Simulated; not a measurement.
# TiO2 (Anatase): band gap by G0W0 on HSE06

How far does one-shot GW move the HSE06 gap of TiO2 (Anatase)?

Main program and level: unnamed code; HSE06, then G0W0 on it, plane waves, PAW.

**The experiments to reproduce.**

- Gap 3.15 eV: indirect optical gap from Tauc plot; UV-Vis absorption, Tauc plot; 300 K; film (hydrothermal mesoporous TiO2 film, mainly anatase) (“Preparation of Carbon Nanotube/TiO2 Mesoporous Hybrid Photoanode with Iron Pyrite (FeS2) Thin Films Counter Electrodes for Dye-Sensitized Solar Cell”, 2016, pmc:4886676).

- Gap 3.36 eV: optical bandgap, film annealed at 400 °C; spectroscopic ellipsometry; film (polycrystalline sol-gel film on Si(100), annealed 3 h at 400 °C) (“Photocatalytic Performance of Sol-Gel Prepared TiO2 Thin Films Annealed at Various Temperatures”, 2023, pmc:10419699).

- Gap 3.87 eV: direct optical gap from Tauc plot; UV-vis absorption, Tauc plot; film (thin TiO2 layer grown by atomic layer deposition) (“Development of 2-in-1 Sensors for the Safety Assessment of Lithium-Ion Batteries via Early Detection of Vapors Produced by Electrolyte Solvents”, 2023, pmc:10251352).

- Gap 3.17 eV: gap from valence band edge and flat band potential; valence-band XPS and Mott-Schottky plots; film (“Enhancement of Titania Photoanode Performance by Sandwiching Copper between Two Titania Layers”, 2020, pmc:7579609).

- Gap 3.98 eV: direct quasiparticle gap around Gamma; experiment quoted from earlier work; bulk crystal (anatase, value from earlier experiment) (quoted in “Giant exciton Mott density in anatase TiO2”, 2020, arxiv:2007.10051).

This is a selection; 13 further reports are not listed.

Most raw output is cut from this account.

In doubt: masses and optical values from hybrid runs of this build are listed as unsure (step 3), which bears on the screening that GW takes from such a start.

### 1. The starting structure

It takes space group I4_1/amd (No. 141, tetragonal). The conventional cell has a = 3.784 Å, b = 3.784 Å, c = 9.515 Å, α = 90.00°, β = 90.00°, γ = 90.00°. Ti has 6 O at 1.93 to 1.98 Å nearest. O has 3 Ti at 1.93 to 1.98 Å nearest. Farther neighbours and most contacts between anions are not listed.

Coordinates:

```cif
data_structure
_symmetry_space_group_name_H-M 'I4_1/amd:1'
_symmetry_Int_Tables_number 141
_cell_length_a 3.7842
_cell_length_b 3.7842
_cell_length_c 9.5146
_cell_angle_alpha 90.000
_cell_angle_beta 90.000
_cell_angle_gamma 90.000
_cell_volume 136.25
loop_
_atom_site_label
_atom_site_type_symbol
_atom_site_symmetry_multiplicity
_atom_site_Wyckoff_symbol
_atom_site_fract_x
_atom_site_fract_y
_atom_site_fract_z
_atom_site_occupancy
Ti1 Ti 4 a 0.00000 0.00000 0.00000 1
O1 O 8 e 0.00000 0.00000 0.20810 1
```

The cell and positions come from the Crystallography Open Database and are kept as given unless a step says otherwise. The default PAW set here is soft_2. Its files were made with PBE.

### 2. HSE06 levels on the mesh and at the corners of the zone

HSE06 mixes in a quarter of exact exchange at short range. Exchange couples all pairs of k points, which makes a full band path dear, so levels are read on the mesh and at chosen points.

This step: DFT, HSE06, plane waves, PAW.

File input.yaml:

```yaml
crystal:
  lattice:
    - [-1.8921, 1.8921, 4.7573]
    - [1.8921, -1.8921, 4.7573]
    - [1.8921, 1.8921, -4.7573]
  atoms:
    - { symbol: Ti, position: [0.0, 0.0, 0.0] }
    - { symbol: Ti, position: [0.75, 0.25, 0.5] }
    - { symbol: O, position: [0.2081, 0.2081, 0.0] }
    - { symbol: O, position: [0.9581, 0.4581, 0.5] }
    - { symbol: O, position: [0.5419, 0.0419, 0.5] }
    - { symbol: O, position: [0.7919, 0.7919, 0.0] }
kpoints:
  mp_grid: { grid: [6, 6, 6] }
  band_path:
    path:
      - [0.0, 0.0, 0.0]
      - [0.0, 0.0, 0.5]
      - [0.25, 0.25, 0.25]
      - [0.0, 0.5, 0.0]
      - [0.5, 0.5, -0.5]
      - [0.2895464134, 0.7104535866, -0.2895464134]
      - [-0.2895464134, 0.2895464134, 0.2895464134]
      - [-0.0790928267, 0.0790928267, 0.5]
      - [0.0, 0.0, 0.45]
      - [0.25, 0.25, -0.25]
    npoints: 1
hamiltonian:
  xc: hse06
scf:
  occupations: { method: fixed }
  n_extra_bands: 6
output:
  forces: true
  stress: true
  eigenvalues: true
```

Launch:

```
dft run input.yaml --threads 3 --pin off --max-ram 64512MiB --backend cuda --events-out ev --progress --plain --runs-dir out --devices 1 --max-vram 24GiB  # rebuilt from the run's record
```

Wall time 47 s (1 × NVIDIA H100 80GB HBM3 (shared by 3 runs) with 3 threads of AMD EPYC 7R13 (Zen 3), shared host); peak memory 3.6 GiB; 99 s of CPU time.

Numbers from this step:

* gap: 3.613 eV
* valence top at: k = (0.000, 0.000, 0.450)
* conduction bottom at: Γ
* least direct gap: 3.981 eV
* exact-exchange fraction: 0.25

The gap is indirect, with the least direct gap 0.37 eV higher.

### 3. One-shot GW

Now the one-shot GW correction: screening in the RPA, then the self-energy of the levels asked for.

This step: G0W0 on HSE06, plane waves, PAW.

input.yaml, the sections that differ from step 2:

```yaml
kpoints:
  mp_grid: { grid: [6, 6, 6] }
scf:
  occupations: { method: fixed }
gw:
  n_empty_bands: 437
  ecut_chi: 200.0
  qp_bands: [v2, c2]
  qp_kpoints: band_edges
  screening: { model: contour_deformation }
# crystal, hamiltonian: as in step 2
# output: removed
```

It took 2.6 min on 1 × NVIDIA H100 80GB HBM3 (shared by 3 runs) with 3 threads; peak memory 3.2 GiB.

Numbers from this step:

```
bands summed                                 : 461
RPA ε∞ on this mesh (eigenvalues)            : 4.409, 4.640, 4.640
plane waves in the screening matrix          : 447
q-points in the mesh                         : 216
G0W0 gap on the mesh                         : 4.048 eV
k of the valence top                         : 0, 0, -0.5
k of the conduction bottom                   : 0, 0, 0
starting gap on the mesh                     : 3.665 eV
Z at the valence top                         : 0.7529
Z at the conduction bottom                   : 0.7722
least direct G0W0 gap on the computed points : 4.403 eV
```

The gap on the mesh goes from 3.66 eV to 4.05 eV, a correction of +0.38 eV. Between the two edge states, bare exchange in place of the xc potential would open the gap by 10.64 eV, and correlation takes back 10.26 eV. The start differs from the 3.61 eV found before because this mesh misses an edge.

Limits: finite bands, cutoff and mesh. v1 is the top filled band, c1 the lowest empty one. Levels before and after the correction, in eV, zero at the valence-band top of each column:

```csv
,conduction bottom,valence top
HSE06,3.66,0.00
G0W0,4.05,0.00
```

```csv
,level,occupation,energy (eV)
HSE06,Γ v2-v1,2,-0.453
HSE06,Γ c1,0,3.665
HSE06,Γ c2,0,4.531
HSE06,(0 0 -0.5) v2-v1,2,0.000
HSE06,(0 0 -0.5) c1-c2,0,5.067
G0W0,Γ v2-v1,2,-0.481
G0W0,Γ c1,0,4.048
G0W0,Γ c2,0,4.930
G0W0,(0 0 -0.5) v2-v1,2,0.000
G0W0,(0 0 -0.5) c1-c2,0,5.473
```

Mean over the mesh in bins of 0.25 1/Å. Table of static inverse dielectric function, diagonal by length of q+G:

length of q+G (Å⁻¹), static inverse dielectric function, diagonal and a bar from the least value:
```
     0.28      0.239 
     0.52      0.275 #
     0.99      0.386 ######
     1.23      0.449 #########
     1.49      0.517 ###########
     2.01      0.638 ################
     2.26      0.685 ##################
     2.50      0.727 ####################
     3.00      0.793 ######################
     3.25      0.819 ########################
     3.50      0.841 ########################
     4.00      0.875 ##########################
     4.25      0.889 ##########################
     4.50      0.901 ###########################
     5.00      0.923 ############################
     5.26      0.932 ############################
     5.50      0.940 ############################
     6.00      0.955 #############################
     6.25      0.961 #############################
     6.50      0.966 ##############################
     7.00      0.976 ##############################
     7.19      0.978 ##############################
```

How the two edges are built up, in eV (the quasiparticle level is the starting level plus Σx plus Σc less Vxc):

```csv
run,edge,start,Σx,Σc,Vxc,Z,QP
G0W0,valence top,6.29,-25.93,4.04,-22.01,0.75,6.40
G0W0,conduction bottom,9.95,-12.40,-6.22,-19.11,0.77,10.45
```

For a hybrid start, Vxc holds its share of exact exchange.

The mesh misses an edge: the HSE06 gap is 3.66 eV on it and 3.61 eV over the chosen points and its own mesh together. Taking the shift of +0.38 eV as rigid gives 4.00 eV for the zone.

### 4. Summary of results

| Item | Value |
| --- | --- |
| HSE06 gap | 3.61 eV, indirect |
| G0W0 gap on the mesh | 4.05 eV, from k = (0.000, 0.000, -0.500) to k = Γ |
| G0W0 gap over the zone (rigid shift) | 4.00 eV |
| GW settings | 6×6×6 mesh, 437 empty bands, screening to 200 eV |
| known limits | not at the basis limit |

G0W0 changes the gap by +0.38 eV, from 3.66 eV to 4.05 eV on the mesh: the valence edge shifts by +0.11 eV and the conduction edge by +0.50 eV on the run's own scale. Z is 0.75 and 0.77 at the edges, as usual for well-defined quasiparticles. The GW step took 2.6 min, about 3.3 times the 47 s of the HSE06 step. Bands and cutoff are finite, so the gap is not at the basis limit. The miss can reach some tenths of an eV and take either sign; the mesh is an error of its own. Against experiment, by G0W0@HSE06: the gap of 4.00 eV lies +0.85 eV from the measured 3.15 eV (indirect, 300 K, 2016); the gap of 4.00 eV lies +0.64 eV from the measured 3.36 eV (optical, 2023); the direct gap of 4.40 eV lies +0.53 eV from the measured 3.87 eV (direct, 2023); the gap of 4.00 eV lies +0.83 eV from the measured 3.17 eV (kind not stated, 2020); the direct gap of 4.40 eV lies +0.42 eV from the measured 3.98 eV (electronic, quoted 2020). An exciton line or allowed optical edge lies below the quasiparticle gap by the binding energy; a forbidden edge can push the onset above it. The calculation has static nuclei and no excitons; a measured gap holds zero-point and thermal motion, which mostly lowers it.

[Paths, hosts, dates, memory and timing lines, banners, echoed tables and standing remarks are left out of the program output.]

[Logs are printed without paths, hosts, clocks, repeated set-up lines and the standing remarks that a program may print on its own settings, such as how far it seeks lower states.]

[Runs of the session that timed out or met a known fault of the program may be left out.]

[Cells called generated may have been cut or substituted from an entry of the Crystallography Open Database or the Materials Project.]

[Hosts, paths, dates, database ids (printed as entryN), source tags and the programs' standing remarks are cut or masked in the printed files.]
